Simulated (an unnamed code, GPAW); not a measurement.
# CdHOF (model structure) sheet: optical absorption

A sheet has no bulk dielectric constant, so the results for CdHOF (model structure) are given per area. The structure is a model built here, which may or may not match a known phase. The cell is first relaxed with the unnamed code.

Program: GPAW 26.7.0. Level of theory: DFT, RPBE, plane-wave PAW (GPAW data sets), scalar-relativistic, RPA, optical limit. Results are calculated unless marked as measured.

### 1. Set-up

The cell holds 4 atoms: 1 Cd, 1 F, 1 O and 1 H. Its edges and angles: a = 3.232 Å, b = 3.232 Å, c = 29.876 Å, α = 90.0°, β = 90.0°, γ = 60.0°. All Cl replaced by F in a single layer of CdHClO. Vacuum lies along c. The height across the vacuum is the one that the program set for its solve, not the one typed.

### 2. Relaxation

Spectra hang on bond lengths, so the cell is first brought to its minimum.

This step: DFT, RPBE, plane-wave PAW, default files, scalar-relativistic, relaxation (unnamed code).

input.yaml

```yaml
crystal:
  lattice:
    - [3.2320758, 0.0, 0.0]
    - [1.6160379, 2.79905975, 0.0]
    - [0.0, 0.0, 19.44460935]
  atoms:
    - { symbol: Cd, position: [0.0, 0.0, 0.49826459] }
    - { symbol: F, position: [0.33333333, 0.33333333, 0.42188363] }
    - { symbol: O, position: [0.66666667, 0.66666667, 0.5359841] }
    - { symbol: H, position: [0.66666667, 0.66666667, 0.57811637] }
  periodic: [true, true, false]
kpoints:
  mp_grid: { grid: [8, 8, 1] }
scf:
  occupations: { method: fermi_dirac, width: 0.05 }
hamiltonian:
  xc: rpbe
output:
  forces: true
  stress: true
  write_density: true
  write_potential: true
  elf: true
  volumetric_format: npy
relax:
  f_tol: 0.02
  max_steps: 50
  cell: {}
```

Run with:

```
> dft run input.yaml --threads 1 --pin off --max-ram 4096MiB --backend cpu --events-out ev --progress --plain --runs-dir out
```

Numbers of over 12 decimals in the logs are rounded to 6 here.

The log of the run:

```text
Warning: crystal.periodic: the lattice vector that does not repeat stood 0.000° off the slab's normal, 19.445 Å along it as the deck builds it. The run solves the slab on a vector along the normal, 29.876 Å long, with every atom where it was (on the deck's vector they left 16.41 Å outside them, and the widest stretch free of ions among them is 1.49 Å). A fractional position that the run reports is one of the run's ce [...]
crystal.periodic: the lattice vector that does not repeat stood 0.000° off the slab's normal, 19.445 Å along it as the deck builds it. The run solves the slab on a vector along the normal, 29.876 Å long, with every atom where it was (on the deck's vector they left 16.41 Å outside them, and the widest stretch free of ions among them is 1.49 Å). A fractional position that the run reports is one of the run's cell, which [...]
Engine: dft, aarch64-unknown-linux-gnu
Pseudopotentials: kind: paw
Pseudopotential: Cd, paw, valence charge 20, recommended cutoff 420 eV (normal), Cd.paw
Pseudopotential: F, paw, valence charge 7, recommended cutoff 420 eV (normal), F.paw
Pseudopotential: O, paw, valence charge 6, recommended cutoff 420 eV (normal), O.paw
Pseudopotential: H, paw, valence charge 1, recommended cutoff 420 eV (normal), H.paw
Functional definition: RPBE
  parameter kappa = 0.804
  parameter beta = 0.066725
  exchange = rpbe_x(kappa = kappa, mu = beta*pi^2/3)
  correlation = pbe_c(beta = beta)
Crystal: 4 atoms, lattice volume = 270.279 Å³
Basis set: ecut = 420 eV, 5379 PW (Γ), exchange–correlation on 48×48×400 points (8 copies of the dense FFT grid, shifted against one another)
Bands: 21, of which v1, the nominal top of the filled ones, is band 17 counted from 1 (16 counted from 0)
Symmetry: 6 space group operations
Space group: P3m1 (ITA 156), of the structure as read, at distance tolerance 6.5e-5 Å
k-points: 10 of 64 (time reversal used)
Non-local potential: Cd, projectors of the file, l = 0: 3, l = 1: 2, l = 2: 2, l = 3: 1
Non-local potential: F, projectors of the file, l = 0: 2, l = 1: 2, l = 2: 1
Non-local potential: O, projectors of the file, l = 0: 2, l = 1: 2, l = 2: 1
Non-local potential: H, projectors of the file, l = 0: 2, l = 1: 1
PAW form: soft (Blöchl's): semilocal exchange-correlation on the pseudo side does not see the compensation charge
PAW frozen core: Cd, regenerated for the run's functional, and the local potential with it (the file was generated under x = pbe(κ = 0.804, μ = 0.219515), c = pbe(β = 0.066725))
PAW frozen core: F, regenerated for the run's functional, and the local potential with it (the file was generated under x = pbe(κ = 0.804, μ = 0.219515), c = pbe(β = 0.066725))
PAW frozen core: O, regenerated for the run's functional, and the local potential with it (the file was generated under x = pbe(κ = 0.804, μ = 0.219515), c = pbe(β = 0.066725))
PAW one-centre angular grid: Cd, 590 points (default); XC on 64 Gauss nodes
PAW one-centre angular grid: F, 110 points (default); XC on 64 Gauss nodes
PAW one-centre angular grid: O, 110 points (default); XC on 64 Gauss nodes
PAW one-centre angular grid: H, 110 points (default); XC on 64 Gauss nodes
Initial density: superposition of atomic densities (neutral atoms: chi_scale 0, normalization atom), corrected by the library's trained network
Initial wavefunctions: pseudopotential atomic-orbital guess
Functional: x = rpbe, c = pbe(β = 0.066725)
SCF iter   1: F=—  HF=-9655.936714 eV  |F-HF|=—  |Δ(HF+E_count)|=         —  Δρ=4.06e-3  dr2=9.05e-2  ethr=1.77e-3  ⟨swp⟩=13.2  Hψ=1627  notcnv=0
preconditioner: auto → Resta (q_TF=auto, 1.931 Å⁻¹)  ε∞=1.8  [insulator: Δε(μ)=0.977 eV  Ē_g=12.496 eV  σ=0.050 eV  W_gap=1.00  n_scr=18 (ndim 8)  ℏωp=11.5 eV  f_vac=0.826  D(μ)=0.00/eV (n_scr^D=0)  ε∞_Penn≈1.8  vacuum switching on, ρ_ref=1.1e-2 e/Å³]
SCF iter   2: F=—  HF=-9655.925937 eV  |F-HF|=—  |Δ(HF+E_count)|=   1.08e-2  Δρ=4.30e-3  dr2=5.39e-2  ethr=2.66e-4  ⟨swp⟩=4.1  Hψ=573  notcnv=0
preconditioner: auto → LDOS  [insulator: Δε(μ)=0.179 eV  Ē_g=11.915 eV  σ=0.050 eV  W_gap=0.60  n_scr=18 (ndim 8)  ℏωp=11.5 eV  f_vac=0.825  D(μ)=0.36/eV (n_scr^D=4)  ε∞_Penn≈1.9  β→1.0]
SCF iter   3: F=—  HF=-9655.919634 eV  |F-HF|=—  |Δ(HF+E_count)|=   6.30e-3  Δρ=6.42e-4  dr2=4.91e-3  ethr=1.58e-4  ⟨swp⟩=3.6  Hψ=387  notcnv=0
SCF iter   4: F=—  HF=-9655.918913 eV  |F-HF|=—  |Δ(HF+E_count)|=   7.21e-4  Δρ=7.36e-4  dr2=1.27e-3  ethr=1.44e-5  ⟨swp⟩=3.4  Hψ=524  notcnv=0
SCF iter   5: F=—  HF=-9655.918515 eV  |F-HF|=—  |Δ(HF+E_count)|=   3.98e-4  Δρ=1.91e-4  dr2=1.22e-4  ethr=3.74e-6  ⟨swp⟩=2.9  Hψ=436  notcnv=0
SCF iter   6: F=—  HF=-9655.918467 eV  |F-HF|=—  |Δ(HF+E_count)|=   4.81e-5  Δρ=4.94e-5  dr2=1.96e-5  ethr=3.58e-7  ⟨swp⟩=3.3  Hψ=498  notcnv=0
SCF iter   7: F=—  HF=-9655.918387 eV  |F-HF|=—  |Δ(HF+E_count)|=   8.00e-5  Δρ=1.56e-5  dr2=6.13e-6  ethr=5.76e-8  ⟨swp⟩=3.1  Hψ=416  notcnv=0
SCF iter   8: F=—  HF=-9655.918388 eV  |F-HF|=—  |Δ(HF+E_count)|=   6.05e-7  Δρ=7.40e-6  dr2=5.65e-7  ethr=1.80e-8  ⟨swp⟩=1.4  Hψ=248  notcnv=0
SCF iter   9: F=-9655.918388 eV  HF=-9655.918388 eV  |F-HF|=2.64e-8  |Δ(HF+E_count)|=   2.98e-7  Δρ=1.02e-6  dr2=9.05e-9  ethr=2.94e-10  ⟨swp⟩=11.4  Hψ=2016  notcnv=0
SCF 1 converged in 9 iterations: F = -9655.918388 eV  dr2 = 9.05e-9
  greatest PAW one-centre occupation: 1.001 electrons in one spin orbital (limit 2), on the Cd atom at site 0 (counted from 0), in its partial waves of l = 1
relax step   1: F+E_penalty+E_count = -9655.91838825 eV  Δ(F+E_penalty+E_count) = +0.000e0 eV  max|allowed force component| = 1.262e1 eV/Å  Δτ_max = 0.0000 Å  P = +20.996 N/m  Ω = 270.279 Å³  fix = [c, alpha, beta]  reactions: c +0.000 N/m  (9 SCF iters, dr2 threshold 1.00e-7 eV, accepted)
Crystal: 4 atoms, lattice volume = 282.081 Å³
Basis set: ecut = 420 eV, 5607 PW (Γ), exchange–correlation on 48×48×400 points (8 copies of the dense FFT grid, shifted against one another)
Initial density: handed on by an earlier stage of this run
Initial wavefunctions: those handed on with the density
iter 1 solved again at ethr=2.68e-3 eV; its pass at ethr=3.10e-3 eV (dr2=9.11e-1 eV) is discarded
SCF iter   1: F=—  HF=-9658.312910 eV  |F-HF|=—  |Δ(HF+E_count)|=         —  Δρ=1.70e-2  dr2=9.27e-1  ethr=2.68e-3  ⟨swp⟩=1.0  Hψ=1584  notcnv=0
preconditioner: auto → Resta (q_TF=auto, 1.918 Å⁻¹)  ε∞=2.0  [insulator: Δε(μ)=0.563 eV  Ē_g=11.309 eV  σ=0.050 eV  W_gap=0.99  n_scr=18 (ndim 8)  ℏωp=11.3 eV  f_vac=0.823  D(μ)=0.01/eV (n_scr^D=0)  ε∞_Penn≈2.0  vacuum switching on, ρ_ref=9.3e-3 e/Å³]
[...]
relax step  10: F+E_penalty+E_count = -9658.86645656 eV  Δ(F+E_penalty+E_count) = -6.518e-4 eV  max|allowed force component| = 3.010e-2 eV/Å  Δτ_max = 0.0095 Å  P = +0.036 N/m  Ω = 339.003 Å³  energy of the carried Pulay correction = -1.058e-2 eV  fix = [c, alpha, beta]  reactions: c +0.000 N/m  (5 SCF iters, dr2 threshold 4.00e-7 eV, accepted)
relax step  11: F+E_penalty+E_count = -9658.86666665 eV  Δ(F+E_penalty+E_count) = -2.101e-4 eV  max|allowed force component| = 1.059e-4 eV/Å  Δτ_max = 0.0054 Å  P = -0.005 N/m  Ω = 338.858 Å³  energy of the carried Pulay correction = -1.047e-2 eV  fix = [c, alpha, beta]  reactions: c -0.000 N/m  (6 SCF iters, dr2 threshold 5.66e-8 eV, accepted)
relax step  12: F+E_penalty+E_count = -9658.87822036 eV  Δ(F+E_penalty+E_count) = -1.155e-2 eV  max|allowed force component| = 3.217e-3 eV/Å  Δτ_max = 0.0000 Å  P = +0.065 N/m  Ω = 338.858 Å³  fix = [c, alpha, beta]  reactions: c +0.000 N/m  stress off target by 6.53e-2 N/m on what of the cell is left free  SCF on the basis re-selected at this cell (its energy is not comparable with the rows above)  (9 SCF iters)
relax step  13: F+E_penalty+E_count = -9658.87791634 eV  Δ(F+E_penalty+E_count) = +3.040e-4 eV  max|allowed force component| = 1.534e-3 eV/Å  Δτ_max = 0.0021 Å  P = +0.002 N/m  Ω = 339.546 Å³  energy of the carried Pulay correction = -3.499e-4 eV  fix = [c, alpha, beta]  reactions: c +0.000 N/m  (6 SCF iters, dr2 threshold 6.28e-9 eV, accepted)
iter 1 solved again at ethr=1.65e-6 eV; its pass at ethr=3.10e-3 eV (dr2=5.62e-4 eV) is discarded
SCF iter   1: F=—  HF=-9658.878028 eV  |F-HF|=—  |Δ(HF+E_count)|=         —  Δρ=1.61e-5  dr2=5.68e-8  ethr=1.65e-6  ⟨swp⟩=4.1  Hψ=2004  notcnv=0
eigensolver tolerance schedule: the retry pair's looser diagonalisation over-reported the residual by 9892.35 of it (diagonalisation noise at an unbounded share of the residual, at the tolerance the schedule requests for it); recorded, not acted on — ethr = c·dr2/N_el stays at c = 1.0e-1
preconditioner: auto → none  [insulator: Δε(μ)=2.783 eV  Ē_g=12.414 eV  σ=0.050 eV  W_gap=1.00  n_scr=16 (ndim 8)  ℏωp=10.3 eV  f_vac=0.828  D(μ)=0.00/eV (n_scr^D=0)  ε∞_Penn≈1.7]
SCF iter   2: F=—  HF=-9658.878160 eV  |F-HF|=—  |Δ(HF+E_count)|=   1.32e-4  Δρ=8.41e-6  dr2=5.13e-8  ethr=1.67e-10  ⟨swp⟩=4.9  Hψ=654  notcnv=0
SCF iter   3: F=—  HF=-9658.878199 eV  |F-HF|=—  |Δ(HF+E_count)|=   3.96e-5  Δρ=5.52e-6  dr2=7.88e-9  ethr=1.51e-10  ⟨swp⟩=2.0  Hψ=330  notcnv=0
SCF iter   4: F=—  HF=-9658.878242 eV  |F-HF|=—  |Δ(HF+E_count)|=   4.30e-5  Δρ=2.11e-6  dr2=1.85e-9  ethr=2.32e-11  ⟨swp⟩=3.1  Hψ=376  notcnv=0
SCF iter   5: F=—  HF=-9658.878255 eV  |F-HF|=—  |Δ(HF+E_count)|=   1.30e-5  Δρ=4.26e-7  dr2=3.58e-10  ethr=5.45e-12  ⟨swp⟩=2.9  Hψ=404  notcnv=0
SCF iter   6: F=—  HF=-9658.878256 eV  |F-HF|=—  |Δ(HF+E_count)|=   9.58e-7  Δρ=1.65e-7  dr2=4.92e-11  ethr=1.05e-12  ⟨swp⟩=2.6  Hψ=339  notcnv=0
iter 7 met the thresholds in force, and the SCF goes on: an eigenvalue changes by 8.25 meV, over its tolerance of 1.02 meV (output.eigenvalues, Limitations)
SCF iter   7: F=-9658.878256 eV  HF=-9658.878256 eV  |F-HF|=6.81e-8  |Δ(HF+E_count)|=   2.04e-7  Δρ=6.39e-8  dr2=7.78e-12  ethr=1.00e-12  ⟨swp⟩=14.0  Hψ=1420  notcnv=0
iter 8 met the thresholds in force, and the SCF goes on: an eigenvalue changes by 1.20 meV, over its tolerance of 1.00 meV (output.eigenvalues, Limitations)
SCF iter   8: F=-9658.878256 eV  HF=-9658.878256 eV  |F-HF|=5.40e-9  |Δ(HF+E_count)|=   6.27e-8  Δρ=1.33e-8  dr2=3.86e-13  ethr=1.00e-12  ⟨swp⟩=9.0  Hψ=1237  notcnv=0
Mixer restart at iter 8: flushing history
SCF iter   9: F=-9658.878256 eV  HF=-9658.878256 eV  |F-HF|=2.18e-11  |Δ(HF+E_count)|=   5.45e-9  Δρ=1.17e-8  dr2=8.54e-13  ethr=1.00e-12  ⟨swp⟩=6.0  Hψ=1048  notcnv=0
SCF 14 converged in 9 iterations: F = -9658.878256 eV  dr2 = 8.54e-13
relax step  14: F+E_penalty+E_count = -9658.87825625 eV  Δ(F+E_penalty+E_count) = -3.399e-4 eV  max|allowed force component| = 1.562e-3 eV/Å  Δτ_max = 0.0000 Å  P = +0.004 N/m  Ω = 339.546 Å³  fix = [c, alpha, beta]  reactions: c +0.000 N/m  stress off target by 4.19e-3 N/m on what of the cell is left free  SCF on the basis re-selected at this cell (its energy is not comparable with the rows above)  (9 SCF iters)
basis re-selected at this cell: Δ(F+E_penalty+E_count) = -3.399e-4 eV, ΔP = +0.002 N/m vs the last step (what re-selecting the basis moved, of the pressure what is left beyond the Pulay correction that the steps carried, after the strain that the cell walked since its last selection, with what the two solves' SCF thresholds leave and, on support functions, any second-order correction that the steps lacked; it is no m [...]
WARN: The output density's exchange-correlation potential varies sharply where the density is thin. Do not read a vacuum level from v_tot or v_xc, or from such a field of the output density. On a cell that repeats whose density bears no net charge and no dipole along the vacuum's axis use v_es (v_loc + v_h of the components); under efield.dipole_correction with no amplitude use v_es + v_field, which holds any externa [...]
SCF converged after 9 iterations
an eigenvalue changed by more than its tolerance at an iteration that met the thresholds in force, so the SCF went on 2 times, its first undamped step at iteration 8: the last check found none over its tolerance
Free energy (F): -9658.878256 eV
Harris-Foulkes:  -9658.878256 eV  (|F-HF|=2.18e-11)
Internal energy: -9658.878256 eV  (E = F + TS)
E sigma→0 (E₀):  -9658.878256 eV
Fermi energy:    -4.977137 eV
--- Per-component energies (eV) ---
  E_band       = -933.106217
  E_kinetic    = 899.481039
  E_local      = -64078.379337  (includes V_loc(G=0)·N_el)
  E_nonlocal   = 156.891713
  E_hartree    = 31581.149923
  E_xc         = -338.846446
  E_vxc        = -427.374672  (∫ρ·V_xc dr)
  E_paw        = -4456.544887  (= ΣΔE_a)
  E_vpaw       = -646.028075  (= ΣTr[D̂ρ^β])
  E_aug_tail   = 0.003210  (compensation charges beyond the density's cutoff)
  E_ewald      = 26577.522420
  E_core_change = -0.155890  (= ΣΔE_core)
  E_smearing   = -0.000000  (= −TS)
  E_closure    = 0.000000  (closes the sum)
  Σ components = -9658.878256   (vs F -9658.878256, Δ=0.00e0)
--- Forces (eV/Å), atoms counted from 1 ---
  atom   1  Cd     0.00000000    -0.00000000    -0.00116387
  atom   2  F     -0.00000000     0.00000000     0.00020646
  atom   3  O      0.00000000     0.00000000     0.00156263
  atom   4  H      0.00000000    -0.00000000    -0.00060451
  max |Σ_I F_I| component: 7.01e-7 eV/Å
--- 2D stress c σ (N/m, compression-positive) ---
        0.004191      -0.000000      -0.000000
        0.000000       0.004191       0.000000
       -0.000000       0.000000       0.000000
  P = ½ c Tr σ = 0.0042 N/m
--- Band table (eV; the first three rows and the last of 10) ---
  k-point 0: bands = [... 13 lower, -7.7420, -7.7420, -6.4233, -6.4233, -3.6410 (-3.6410°), -2.0534 (-2.0547°), -1.2753, -0.3735]
  k-point 1: bands = [... 13 lower, -7.8006, -7.7780, -6.6847, -6.4545, -3.2084 (-3.2084°), -1.8007 (-1.8021°), -1.0367, -0.1166]
  k-point 2: bands = [... 13 lower, -7.9857, -7.8729, -7.1809, -6.4988, -2.2212 (-2.2211°), -1.0900 (-1.0911°), -0.3357, 0.6006]
  k-point 9: bands = [... 13 lower, -8.3365, -8.0277, -7.6731, -6.8322, 0.4313, 1.0146 (1.0146°), 1.8237, 3.0015]
  ° read free of the cell's end (the report's vacuum.weakly_bound_levels)
--- Relaxed structure (11 steps of the walk, 11 accepted, 3 SCFs on fresh bases) ---
  F+E_penalty+E_count = -9658.87825625 eV   max|allowed force component| = 1.562e-3 eV/Å   (the final SCF, on the basis selected at the relaxed cell)
  cell:  # Å, volume = 339.5463 Å³
    - [3.622635, 1.4453608713997464e-17, 0]
    - [1.811318, 3.137294, 0]
    - [0, 0, 29.875769]
  atoms:
    - { symbol: Cd, position: [-6.661796608390016e-18, 2.949029909160572e-17, 0.313296] }
    - { symbol: F, position: [0.333333, 0.333333, 0.279129] }
    - { symbol: O, position: [0.666667, 0.666667, 0.349574] }
    - { symbol: H, position: [0.666667, 0.666667, 0.381989] }
```

Run time: 77 s. Hardware: 1 thread of Arm Neoverse V2, shared host; peak memory 0.47 GiB.

With the open boundary the program solves in a cell lengthened to 29.9 Å along the normal; volumes below are of that cell.

Step by step:

| step | energy less that of the first step (eV) | largest force component (eV/Å) | volume (Å³) |
| --- | --- | --- | --- |
| 1 | 0.0000 | 12.6235 | 270.28 |
| 2 | -2.1674 | 2.7632 | 282.08 |
| 3 | -2.7622 | 0.5831 | 302.39 |
| 4 | -2.8314 | 0.2938 | 318.71 |
| 5 | -2.8335 | 0.0643 | 322.74 |
| 6 | -2.8336 | 0.0166 | 322.67 |
| 7* | -2.9329 | 0.0066 | 322.67 |
| 8 | -2.9493 | 0.0105 | 332.98 |
| 9 | -2.9474 | 0.1361 | 339.50 |
| 10 | -2.9481 | 0.0301 | 339.00 |
| 11 | -2.9483 | 0.0001 | 338.86 |
| 12* | -2.9598 | 0.0032 | 338.86 |
| 13 | -2.9595 | 0.0015 | 339.55 |
| 14* | -2.9599 | 0.0016 | 339.55 |

Relaxation steps marked * repeat the geometry before them on a plane-wave basis chosen anew for their cell, so energy and pressure can jump there.

Forces are held to the 6 operations that the run works with; a distortion that breaks them can't arise in this run.

| cell as run | before | after | change |
| --- | --- | --- | --- |
| a (Å) | 3.232 | 3.623 | +12.1 % |
| b (Å) | 3.232 | 3.623 | +12.1 % |

The atoms that moved most (Å, along periodic axes as changes of fractional coordinates times the final cell, across vacuum about the mean position):

| atom | dx | dy | dz | length |
| --- | --- | --- | --- | --- |
| Cd1 | 0.000 | 0.000 | -0.329 | 0.329 |
| H4 | 0.000 | 0.000 | 0.171 | 0.171 |
| F2 | 0.000 | 0.000 | 0.136 | 0.136 |
| O3 | 0.000 | 0.000 | 0.022 | 0.022 |

The relaxed structure:

```xyz
4
Lattice="3.6226 0.0000 0.0000 1.8113 3.1373 0.0000 0.0000 0.0000 29.8758" Properties=species:S:1:pos:R:3
Cd    0.0000    0.0000    9.3600
F     1.8113    1.0458    8.3392
O     3.6226    2.0915   10.4438
H     3.6226    2.0915   11.4122
```

The relaxation ends with a largest force component of 0.0016 eV/Å.

(Continued in part 2 of 2.)

[Machine, clock and banner lines and Python warnings are left out of the logs.]

[Logs are printed without paths, hosts, clocks, repeated set-up lines and the standing remarks that a program may print on its own settings, such as how far it seeks lower states.]

[Hosts, paths, dates, database ids (printed as entryN), source tags and the programs' standing remarks are cut or masked in the printed files.]
